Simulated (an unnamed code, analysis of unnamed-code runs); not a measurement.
# The self-interstitial N_i (6-fold void) in AlN (P6_3mc) at charge −3

How does the lattice of AlN (P6_3mc) respond to N_i (6-fold void) at charge −3, and which states lie at the filling edge? The model is a cell of 72 host atoms with 1 N put in.

Program: the unnamed code. Level of theory: plane-wave PAW DFT, PBE; relaxation and single points of a defect supercell at fixed charge in a uniform background. Results are calculated unless marked as measured.

### Step 1. The structure

The cell holds 73 atoms: 36 Al and 37 N. Cell: a = 9.389 Å, b = 9.389 Å, c = 10.035 Å, α = 90.0°, β = 90.0°, γ = 120.0°. It derives from AlN (space group P6_3mc). Nearest the centre at fractional (0.667, 0.667, 0.345): N73 at 0.00 Å, N67 at 2.04 Å, Al65 at 2.04 Å, Al41 at 2.04 Å, N43 at 2.04 Å, Al33 at 2.04 Å, N35 at 2.04 Å, N68 at 2.38 Å. The cell carries charge −3.

Structure file:

```xyz
73
Lattice="9.3893 0.0000 0.0000 -4.6946 8.1313 0.0000 0.0000 0.0000 10.0348" Properties=species:S:1:pos:R:3 pbc="T T T"
Al    1.5649    0.9035    2.5049
Al    0.0000    1.8070    5.0136
N     1.5649    0.9035    4.4192
N     0.0000    1.8070    1.9104
Al    1.5649    0.9035    7.5223
Al    0.0000    1.8070   10.0310
N     1.5649    0.9035    9.4366
N     0.0000    1.8070    6.9279
Al    0.0000    3.6139    2.5049
Al   -1.5649    4.5174    5.0136
N     0.0000    3.6139    4.4192
N    -1.5649    4.5174    1.9104
Al    0.0000    3.6139    7.5223
Al   -1.5649    4.5174   10.0310
N     0.0000    3.6139    9.4366
N    -1.5649    4.5174    6.9279
Al   -1.5649    6.3244    2.5049
Al   -3.1298    7.2279    5.0136
N    -1.5649    6.3244    4.4192
N    -3.1298    7.2279    1.9104
Al   -1.5649    6.3244    7.5223
Al   -3.1298    7.2279   10.0310
N    -1.5649    6.3244    9.4366
N    -3.1298    7.2279    6.9279
Al    4.6946    0.9035    2.5049
Al    3.1298    1.8070    5.0136
N     4.6946    0.9035    4.4192
N     3.1298    1.8070    1.9104
Al    4.6946    0.9035    7.5223
Al    3.1298    1.8070   10.0310
N     4.6946    0.9035    9.4366
N     3.1298    1.8070    6.9279
Al    3.1298    3.6139    2.5049
Al    1.5649    4.5174    5.0136
N     3.1298    3.6139    4.4192
N     1.5649    4.5174    1.9104
Al    3.1298    3.6139    7.5223
Al    1.5649    4.5174   10.0310
N     3.1298    3.6139    9.4366
N     1.5649    4.5174    6.9279
Al    1.5649    6.3244    2.5049
Al    0.0000    7.2279    5.0136
N     1.5649    6.3244    4.4192
N     0.0000    7.2279    1.9104
Al    1.5649    6.3244    7.5223
Al    0.0000    7.2279   10.0310
N     1.5649    6.3244    9.4366
N     0.0000    7.2279    6.9279
Al    7.8244    0.9035    2.5049
Al    6.2595    1.8070    5.0136
N     7.8244    0.9035    4.4192
N     6.2595    1.8070    1.9104
Al    7.8244    0.9035    7.5223
Al    6.2595    1.8070   10.0310
N     7.8244    0.9035    9.4366
N     6.2595    1.8070    6.9279
Al    6.2595    3.6139    2.5049
Al    4.6946    4.5174    5.0136
N     6.2595    3.6139    4.4192
N     4.6946    4.5174    1.9104
Al    6.2595    3.6139    7.5223
Al    4.6946    4.5174   10.0310
N     6.2595    3.6139    9.4366
N     4.6946    4.5174    6.9279
Al    4.6946    6.3244    2.5049
Al    3.1298    7.2279    5.0136
N     4.6946    6.3244    4.4192
N     3.1298    7.2279    1.9104
Al    4.6946    6.3244    7.5223
Al    3.1298    7.2279   10.0310
N     4.6946    6.3244    9.4366
N     3.1298    7.2279    6.9279
N     3.1298    5.4209    3.4620
```

Known beforehand: the electronic dielectric constant, (4.49, 4.49, 4.72), and the static one, (8.15, 8.15, 9.65), computed on the host (DFPT, PBEsol, on the r2SCAN cell), and a cell off the functional's own equilibrium shifts the ionic part.

The cell's shortest repeat is 9.4 Å.

The run is spin-polarised, with the moment locked to 2 μB.

### Step 2. Relaxing the atoms, PBE

Each atom starts 0.05 Å or so off its site in a random direction: a symmetric start keeps its symmetry, and would miss off-centre moves and Jahn–Teller distortions. Forces are taken at the zone centre alone. The cell holds 3 electrons more than the neutral one, with a uniform background that keeps it neutral on the whole. The moment is locked at 2 μB to get this spin state; other moments, where tried, are runs of their own.

The input, qm3_M2.relax_smeared/input.yaml:

```yaml
crystal:
  lattice:
    - [3.12975696, 3.0e-08, 0.0]
    - [-1.5648785, 2.71044902, 0.0]
    - [0.0, 0.0, 5.0174033]
  atoms:
    - { symbol: Al, position: [0.66666667, 0.33333333, 0.49923537] }
    - { symbol: Al, position: [0.33333333, 0.66666667, 0.99923537] }
    - { symbol: "N", position: [0.66666667, 0.33333333, 0.88076463] }
    - { symbol: "N", position: [0.33333333, 0.66666667, 0.38076463] }
  supercell: [3, 3, 2]
  defects:
    - { interstitial: { symbol: "N", position: [0.666667, 0.666667, 0.345] } }
total_charge: -3
basis:
  ecutwfc: 420
  xc_grid: 2
hamiltonian:
  xc: pbe
  pseudopotentials: { kind: paw, paw: { folder: soft_1 } }
kpoints:
  mp_grid: { grid: [1, 1, 1] }
magnetization:
  spin_polarized: true
  initial_magnetization: 2
  spin_locking: { lock_magnetization: hard }
scf:
  occupations: { method: fermi_dirac, width: 0.01 }
  max_iter: 80
output:
  forces: true
  charged_corrections: { epsilon: [4.49, 4.49, 4.72], static_epsilon: [8.15, 8.15, 9.65] }
relax:
  f_tol: 0.01
  max_steps: 80
  random_displacement: { amplitude: 0.05, seed: 336 }
checkpoint:
  write: "../qm3_M2.relax_smeared.run"
  compress: false
  write_wavefunctions: true
  write_every: 100000
```

Started as:

```console
$ dft run input.yaml --threads 4 --pin off --max-ram 7536MiB --backend cpu --events-out ev --progress --plain --runs-dir out
```

Numbers of over 12 decimals in the logs are rounded to 6 here.

Output:

```text
[... repeated set-up lines and file paths are left out, and long positions are rounded to six places ...]
Engine: dft, aarch64-unknown-linux-gnu
Pseudopotentials: kind: paw
Pseudopotential: Al, paw, valence charge 3, recommended cutoff 420 eV (normal), soft_1/Al.paw
Pseudopotential: N, paw, valence charge 5, recommended cutoff 420 eV (normal), soft_1/N.paw
Functional definition: PBE
  parameter kappa = 0.804
  parameter beta = 0.066725
  exchange = pbe_x(kappa = kappa, mu = beta*pi^2/3)
  correlation = pbe_c(beta = beta)
Crystal: 73 atoms, lattice volume = 766.132 Å³
Basis set: ecut = 420 eV, 14913 PW (Γ), exchange–correlation on 128×128×144 points (8 copies of the dense FFT grid, shifted against one another)
Bands: 222, of which v1, the nominal top of the filled ones, is band 148 counted from 1 (147 counted from 0)
Symmetry: 1 space group operations
k-points: 1
Non-local potential: Al, projectors of the file, l = 0: 2, l = 1: 2, l = 2: 1
Non-local potential: N, projectors of the file, l = 0: 2, l = 1: 2, l = 2: 1
PAW form: soft (Blöchl's): semilocal exchange-correlation on the pseudo side does not see the compensation charge
PAW one-centre angular grid: Al, 110 points (default); XC on 64 Gauss nodes
PAW one-centre angular grid: N, 110 points (default); XC on 64 Gauss nodes
Initial density: superposition of atomic densities (chi_scale 0.1, normalization cell, long waves kept (reshape's long-wave potential 0.20 eV rms))
Starting moments: Σ|m| = 2 μB on 73 of 73 sites
Initial wavefunctions: pseudopotential atomic-orbital guess
Functional: x = pbe(κ = 0.804, μ = 0.219515), c = pbe(β = 0.066725)
SCF iter   1: F=—  HF=-33655.985604 eV  |F-HF|=—  |Δ(HF+E_count)|=         —  Δρ=6.44e-2 (↑6.44e-2 ↓6.43e-2)  dr2=1.56e2  dr2_m=4.43e-1  M=2.000 μB ∫|m|=2.002 μB  β_m=0.30  ethr=3.10e-3  ⟨swp⟩=6.0  Hψ=1963  notcnv=0  defer=6
preconditioner: auto → Resta (q_TF=auto, 2.328 Å⁻¹)  ε∞=3.8  [insulator: Δε(μ)=0.175 eV  Ē_g=13.901 eV  σ=0.010 eV  W_gap=1.00  n_scr=162 (ndim 8)  ℏωp=23.1 eV  f_vac=0.000  D(μ)=0.03/eV (n_scr^D=0)  ε∞_Penn≈3.8]
spin=Collinear: Resta preconditioning applied to the charge; magnetization (m = ρ↑ − ρ↓) channel mixes plain (no charge-response kernel on spin).
SCF iter   2: F=—  HF=-33621.269902 eV  |F-HF|=—  |Δ(HF+E_count)|=    3.47e1  Δρ=3.28e-2 (↑3.11e-2 ↓3.28e-2)  dr2=3.65e1  dr2_m=4.15e-1  M=2.000 μB ∫|m|=2.006 μB  β_m=0.42  ethr=3.10e-3  ⟨swp⟩=2.5  Hψ=819  notcnv=0  defer=137
SCF iter   3: F=—  HF=-33611.969053 eV  |F-HF|=—  |Δ(HF+E_count)|=    9.30e0  Δρ=1.62e-2 (↑1.52e-2 ↓1.62e-2)  dr2=4.99e0  dr2_m=5.28e-2  M=2.000 μB ∫|m|=2.032 μB  β_m=0.54  ethr=3.10e-3  ⟨swp⟩=2.5  Hψ=807  notcnv=0  defer=134
SCF iter   4: F=—  HF=-33611.771595 eV  |F-HF|=—  |Δ(HF+E_count)|=   1.97e-1  Δρ=1.35e-2 (↑7.03e-3 ↓1.35e-2)  dr2=4.12e0  dr2_m=1.90e-1  M=2.000 μB ∫|m|=2.074 μB  β_m=0.55  ethr=1.69e-3  ⟨swp⟩=2.5  Hψ=646  notcnv=0  defer=134
SCF iter   5: F=—  HF=-33611.502270 eV  |F-HF|=—  |Δ(HF+E_count)|=   2.69e-1  Δρ=7.13e-3 (↑1.44e-3 ↓7.13e-3)  dr2=1.04e0  dr2_m=9.27e-2  M=2.000 μB ∫|m|=2.095 μB  β_m=0.66  ethr=1.39e-3  ⟨swp⟩=2.0  Hψ=625  notcnv=0  defer=134
SCF iter   6: F=—  HF=-33611.480372 eV  |F-HF|=—  |Δ(HF+E_count)|=   2.19e-2  Δρ=3.82e-3 (↑8.13e-4 ↓3.82e-3)  dr2=4.34e-1  dr2_m=2.61e-2  M=2.000 μB ∫|m|=2.096 μB  β_m=0.76  ethr=3.52e-4  ⟨swp⟩=2.0  Hψ=429  notcnv=0  defer=134
SCF iter   7: F=—  HF=-33611.448784 eV  |F-HF|=—  |Δ(HF+E_count)|=   3.16e-2  Δρ=1.04e-3 (↑6.48e-4 ↓1.04e-3)  dr2=9.48e-2  dr2_m=8.56e-4  M=2.000 μB ∫|m|=2.094 μB  β_m=0.73  ethr=1.47e-4  ⟨swp⟩=3.5  Hψ=653  notcnv=0  defer=134
SCF iter   8: F=—  HF=-33611.445337 eV  |F-HF|=—  |Δ(HF+E_count)|=   3.45e-3  Δρ=4.58e-3 (↑4.25e-4 ↓4.58e-3)  dr2=2.74e-1  dr2_m=3.92e-2  M=2.000 μB ∫|m|=2.068 μB  β_m=0.87  ethr=3.20e-5  ⟨swp⟩=3.5  Hψ=546  notcnv=0  defer=134  recentre
SCF iter   9: F=—  HF=-33611.444117 eV  |F-HF|=—  |Δ(HF+E_count)|=   1.22e-3  Δρ=8.74e-4 (↑2.97e-4 ↓8.74e-4)  dr2=1.26e-2  dr2_m=1.22e-3  M=2.000 μB ∫|m|=2.066 μB  β_m=0.79  ethr=3.20e-5  ⟨swp⟩=4.0  Hψ=596  notcnv=0  defer=134
SCF iter  10: F=—  HF=-33611.443944 eV  |F-HF|=—  |Δ(HF+E_count)|=   1.73e-4  Δρ=5.37e-4 (↑1.88e-4 ↓5.37e-4)  dr2=5.18e-3  dr2_m=4.13e-4  M=2.000 μB ∫|m|=2.064 μB  β_m=0.69  ethr=4.27e-6  ⟨swp⟩=2.0  Hψ=650  notcnv=0  defer=134
SCF iter  11: F=—  HF=-33611.443766 eV  |F-HF|=—  |Δ(HF+E_count)|=   1.78e-4  Δρ=3.61e-4 (↑4.74e-5 ↓3.61e-4)  dr2=2.06e-3  dr2_m=2.23e-4  M=2.000 μB ∫|m|=2.064 μB  β_m=0.79  ethr=1.75e-6  ⟨swp⟩=2.0  Hψ=370  notcnv=0  defer=134
SCF iter  12: F=—  HF=-33611.444565 eV  |F-HF|=—  |Δ(HF+E_count)|=   7.99e-4  Δρ=4.61e-4 (↑2.92e-5 ↓4.61e-4)  dr2=3.12e-3  dr2_m=3.63e-4  M=2.000 μB ∫|m|=2.065 μB  β_m=0.63  ethr=6.97e-7  ⟨swp⟩=2.0  Hψ=526  notcnv=0  defer=134
SCF iter  13: F=—  HF=-33611.444513 eV  |F-HF|=—  |Δ(HF+E_count)|=   5.25e-5  Δρ=9.95e-5 (↑1.64e-5 ↓9.95e-5)  dr2=1.10e-4  dr2_m=1.90e-5  M=2.000 μB ∫|m|=2.065 μB  β_m=0.77  ethr=6.97e-7  ⟨swp⟩=2.0  Hψ=314  notcnv=0  defer=134
SCF iter  14: F=—  HF=-33611.444522 eV  |F-HF|=—  |Δ(HF+E_count)|=   9.00e-6  Δρ=1.57e-4 (↑1.27e-5 ↓1.57e-4)  dr2=3.51e-4  dr2_m=4.27e-5  M=2.000 μB ∫|m|=2.065 μB  β_m=0.77  ethr=3.72e-8  ⟨swp⟩=2.0  Hψ=570  notcnv=0  defer=134
SCF iter  15: F=—  HF=-33611.444518 eV  |F-HF|=—  |Δ(HF+E_count)|=   3.97e-6  Δρ=3.03e-5 (↑7.28e-6 ↓3.03e-5)  dr2=1.30e-5  dr2_m=1.47e-6  M=2.000 μB ∫|m|=2.064 μB  β_m=0.74  ethr=3.72e-8  ⟨swp⟩=2.0  Hψ=571  notcnv=0  defer=134
SCF iter  16: F=—  HF=-33611.444518 eV  |F-HF|=—  |Δ(HF+E_count)|=   2.29e-8  Δρ=1.27e-5 (↑2.68e-6 ↓1.27e-5)  dr2=9.43e-7  dr2_m=3.04e-7  M=2.000 μB ∫|m|=2.064 μB  β_m=0.82  ethr=8.45e-10  ⟨swp⟩=2.0  Hψ=1170  notcnv=0
SCF iter  17: F=—  HF=-33611.444519 eV  |F-HF|=—  |Δ(HF+E_count)|=   8.81e-7  Δρ=4.20e-5 (↑3.32e-6 ↓4.20e-5)  dr2=2.65e-5  dr2_m=2.90e-6  M=2.000 μB ∫|m|=2.064 μB  β_m=0.69  ethr=3.19e-10  ⟨swp⟩=3.0  Hψ=1010  notcnv=0  recentre
SCF iter  18: F=-33611.444518 eV  HF=-33611.444518 eV  |F-HF|=2.07e-7  |Δ(HF+E_count)|=   3.81e-7  Δρ=5.32e-6 (↑2.10e-6 ↓5.32e-6)  dr2=3.08e-7  dr2_m=4.53e-8  M=2.000 μB ∫|m|=2.064 μB  ethr=3.19e-10  ⟨swp⟩=1.5  Hψ=1062  notcnv=0
SCF 1 converged in 18 iterations: F = -33611.444518 eV  dr2 = 3.08e-7
  greatest PAW one-centre occupation: 0.860 electrons in one spin orbital (limit 2), on the N atom at site 72 (counted from 0), in its partial waves of l = 0
relax step   1: F+E_penalty+E_count = -33611.44451796 eV  Δ(F+E_penalty+E_count) = +0.000e0 eV  max|allowed force component| = 4.603e0 eV/Å  Δτ_max = 0.0000 Å  (18 SCF iters, dr2 threshold 2.50e-6 eV, accepted)
[... the SCF cycles and remarks between the steps are left out from here to the last step ...]
relax step   2: F+E_penalty+E_count = -33615.75987659 eV  Δ(F+E_penalty+E_count) = -4.315e0 eV  max|allowed force component| = 3.918e0 eV/Å  Δτ_max = 0.1829 Å  (8 SCF iters, dr2 threshold 1.00e-4 eV, accepted)
relax step   3: F+E_penalty+E_count = -33617.71148098 eV  Δ(F+E_penalty+E_count) = -1.952e0 eV  max|allowed force component| = 1.772e0 eV/Å  Δτ_max = 0.1949 Å  (7 SCF iters, dr2 threshold 1.00e-4 eV, accepted)
relax step   4: F+E_penalty+E_count = -33617.94896343 eV  Δ(F+E_penalty+E_count) = -2.375e-1 eV  max|allowed force component| = 6.133e-1 eV/Å  Δτ_max = 0.0496 Å  (5 SCF iters, dr2 threshold 1.00e-4 eV, accepted)
relax step   5: F+E_penalty+E_count = -33618.01054702 eV  Δ(F+E_penalty+E_count) = -6.158e-2 eV  max|allowed force component| = 9.864e-1 eV/Å  Δτ_max = 0.2000 Å  (7 SCF iters, dr2 threshold 4.50e-5 eV, accepted)
relax step   6: F+E_penalty+E_count = -33618.10810280 eV  Δ(F+E_penalty+E_count) = -9.756e-2 eV  max|allowed force component| = 2.861e-1 eV/Å  Δτ_max = 0.0366 Å  (6 SCF iters, dr2 threshold 1.00e-4 eV, accepted)
relax step   7: F+E_penalty+E_count = -33618.12373442 eV  Δ(F+E_penalty+E_count) = -1.563e-2 eV  max|allowed force component| = 4.917e-1 eV/Å  Δτ_max = 0.1213 Å  (7 SCF iters, dr2 threshold 6.89e-6 eV, accepted)
relax step   8: F+E_penalty+E_count = -33618.16232082 eV  Δ(F+E_penalty+E_count) = -3.859e-2 eV  max|allowed force component| = 1.035e-1 eV/Å  Δτ_max = 0.0663 Å  (6 SCF iters, dr2 threshold 2.03e-5 eV, accepted)
relax step   9: F+E_penalty+E_count = -33618.14984901 eV  Δ(F+E_penalty+E_count) = +1.247e-2 eV  max|allowed force component| = 4.235e-1 eV/Å  Δτ_max = 0.0640 Å  (8 SCF iters, dr2 threshold 6.70e-7 eV, rejected (line search))
relax step  10: F+E_penalty+E_count = -33618.16503980 eV  Δ(F+E_penalty+E_count) = -2.719e-3 eV  max|allowed force component| = 8.665e-2 eV/Å  Δτ_max = 0.0304 Å  (8 SCF iters, accepted)
relax step  11: F+E_penalty+E_count = -33618.16638166 eV  Δ(F+E_penalty+E_count) = -1.342e-3 eV  max|allowed force component| = 5.050e-2 eV/Å  Δτ_max = 0.0103 Å  (7 SCF iters, dr2 threshold 4.69e-7 eV, accepted)
relax step  12: F+E_penalty+E_count = -33618.16685336 eV  Δ(F+E_penalty+E_count) = -4.717e-4 eV  max|allowed force component| = 2.786e-2 eV/Å  Δτ_max = 0.0041 Å  (5 SCF iters, dr2 threshold 8.66e-7 eV, accepted)
relax step  13: F+E_penalty+E_count = -33618.16692821 eV  Δ(F+E_penalty+E_count) = -7.484e-5 eV  max|allowed force component| = 7.915e-3 eV/Å  Δτ_max = 0.0014 Å  (5 SCF iters, dr2 threshold 2.36e-7 eV, accepted)
iter 1 solved again at ethr=2.93e-11 eV; its pass at ethr=3.10e-3 eV (dr2=8.68e-8 eV) is discarded
SCF iter   1: F=—  HF=-33618.166928 eV  |F-HF|=—  |Δ(HF+E_count)|=         —  Δρ=1.74e-6 (↑1.47e-6 ↓1.74e-6)  dr2=8.76e-8  dr2_m=1.05e-9  M=2.000 μB ∫|m|=2.117 μB  β_m=0.30  ethr=2.93e-11  ⟨swp⟩=1.0  Hψ=1238  notcnv=0  defer=140
SCF iter   2: F=-33618.166928 eV  HF=-33618.166928 eV  |F-HF|=2.92e-9  |Δ(HF+E_count)|=   1.46e-8  Δρ=5.89e-7 (↑5.54e-7 ↓5.89e-7)  dr2=9.15e-9  dr2_m=3.40e-10  M=2.000 μB ∫|m|=2.117 μB  ethr=2.93e-11  ⟨swp⟩=3.0  Hψ=1041  notcnv=0
SCF 14 converged in 2 iterations: F = -33618.166928 eV  dr2 = 9.15e-9
relax step  14: F+E_penalty+E_count = -33618.16692826 eV  Δ(F+E_penalty+E_count) = -5.312e-8 eV  max|allowed force component| = 7.881e-3 eV/Å  Δτ_max = 0.0000 Å  (2 SCF iters, accepted)
NSCF: frozen V_eff on 1 k-points
the band table was solved once a step of the walk had ended and its energy, with any forces and stress, was formed, with the checks that follow a solve (2260 applications of the Hamiltonian). They found nothing against the state; [...]
SCF converged after 2 iterations
Magnetization: 2.0000 μB (149.0000 up, 147.0000 down)
Absolute magnetization: 2.1200 μB (∫|ρ↑−ρ↓|, with the PAW one-centre terms)
Spin contamination: 0.0040 ħ² per cell (⟨S²⟩ above its minimum at these occupations)
Per-site moments (μB) at R_I (Å): [(0.00271295, 0.786360), (0.0027468, 0.775756), (0.017827, 0.767444), [... 70 left out ...]
Free energy (F): -33618.166928 eV
Harris-Foulkes:  -33618.166928 eV  (|F-HF|=2.92e-9)
Internal energy: -33618.166928 eV  (E = F + TS)
E sigma→0 (E₀):  -33618.166928 eV
Fermi energy:    10.317948 (↑ 11.348806, ↓ 9.082299) eV
--- Per-component energies (eV) ---
  E_band       = 579.790753
  E_kinetic    = 5816.683861
  E_local      = -7878.757979  (includes V_loc(G=0)·N_el)
  E_nonlocal   = 1642.968749
  E_hartree    = 2925.838328
  E_xc         = -3653.498082
  E_vxc        = -3963.876179  (∫ρ·V_xc dr)
  E_paw        = -21652.068859  (= ΣΔE_a)
  E_vpaw       = -888.934444  (= ΣTr[D̂ρ^β])
  E_aug_tail   = 0.032546  (compensation charges beyond the density's cutoff)
  E_ewald      = -10819.365492
  E_smearing   = -0.000000  (= −TS)
  E_closure    = -0.000000  (closes the sum)
  E_deformation_potential = -50.990665  (in the stress; not in F)
  Σ components = -33618.166928   (vs F -33618.166928, Δ=0.00e0)
--- Forces (eV/Å), atoms counted from 1 ---
  atom   1  Al    -0.00141966     0.00070763     0.00049552
  atom   2  Al    -0.00155550     0.00082688    -0.00158896
  [... 30 atoms left out ...]
  atom  33  Al    -0.00073275    -0.00198277     0.00055683
  [... 1 atom left out ...]
  atom  35  N     -0.00204544    -0.00439313     0.00148653
  [... 5 atoms left out ...]
  atom  41  Al    -0.00265429     0.00074242     0.00073808
  [... 1 atom left out ...]
  atom  43  N     -0.00444796     0.00104830     0.00107237
  [... 16 atoms left out ...]
  atom  60  N      0.00037235    -0.00084169    -0.00124551
  [... 4 atoms left out ...]
  atom  65  Al     0.00090100     0.00044376    -0.00085026
  atom  66  Al    -0.00011305     0.00259033     0.00160023
  atom  67  N      0.00097454     0.00029192     0.00077440
  atom  68  N     -0.00070641     0.00031278    -0.00069055
  [... 4 atoms left out ...]
  atom  73  N      0.00788056     0.00444574     0.00006469
  max |Σ_I F_I| component: 3.96e-5 eV/Å
--- Charged-cell corrections in eV (Makov–Payne, q = -3.000 e, ε = [8.150, 8.150, 9.650]) ---
  F (periodic)     = -33618.166928  (uncorrected; the corrections below are reported, never added to it)
  E_corr1          = +2.347105  (monopole, q²α_M/2ε̄L, of the cell on which ε is isotropic)
  F Makov-Payne    = -33615.819823  (F + E_corr1; no measured alignment; for a localised charge, not one spread in a band: unchecked)
  no potential alignment in this run, which stands beside a crystal: run the host's input off dft write-host-input, and read the two finished runs by dft place-levels (neither reads a slab, a wire or a sheet, whose cell leaves a vacuum)
--- Band table (eV) ---
  k-point 0 ↑: bands = ["-8.2244", "-7.6499", "-7.1863", "-7.0355", [... 214 left out ...] "17.6996", "17.8809", "17.9120", "17.9871"]
  k-point 0 ↓: bands = ["-8.1160", "-7.4266", "-7.1600", "-6.9764", [... 214 left out ...] "17.7570", "17.9263", "17.9760", "18.0260"]
--- Relaxed structure (14 steps of the walk, 13 accepted, 0 SCFs on fresh bases) ---
  F+E_penalty+E_count = -33618.16692826 eV   max|allowed force component| = 7.881e-3 eV/Å
  atoms:
    - { symbol: Al, position: [0.223882, 0.111705, 0.249118] }
    - { symbol: Al, position: [0.107366, 0.218410, 0.496071] }
    [... 30 atoms left out ...]
    - { symbol: Al, position: [0.566213, 0.458350, 0.261914] }
    [... 1 atom left out ...]
    - { symbol: N, position: [0.531120, 0.413684, 0.452457] }
    [... 5 atoms left out ...]
    - { symbol: Al, position: [0.566220, 0.774161, 0.261913] }
    [... 1 atom left out ...]
    - { symbol: N, position: [0.531117, 0.783734, 0.452458] }
    [... 16 atoms left out ...]
    - { symbol: N, position: [0.783801, 0.552091, 0.180604] }
    [... 4 atoms left out ...]
    - { symbol: Al, position: [0.882094, 0.774199, 0.254834] }
    - { symbol: Al, position: [0.765823, 0.870270, 0.489545] }
    - { symbol: N, position: [0.923441, 0.794878, 0.452401] }
    - { symbol: N, position: [0.783806, 0.898016, 0.180600] }
    [... 4 atoms left out ...]
    - { symbol: N, position: [0.689310, 0.677806, 0.371273] }
```

Wall time 1.8 min (4 threads of Arm Neoverse V1, shared host); peak memory 1.3 GiB; 7 min of CPU time.

[end of part 1 of 2]

[Logs are printed without paths, hosts, clocks, repeated set-up lines and the standing remarks that a program may print on its own settings, such as how far it seeks lower states.]

[Hosts, paths, dates, database ids (printed as entryN), source tags and the programs' standing remarks are cut or masked in the printed files.]

[A defect's name tells the site on which it was built; relaxed atoms can leave that site.]

[For some hosts the program warned that the k-mesh of the response run may be too coarse for force constants and the static dielectric constant; such warnings are not shown here.]
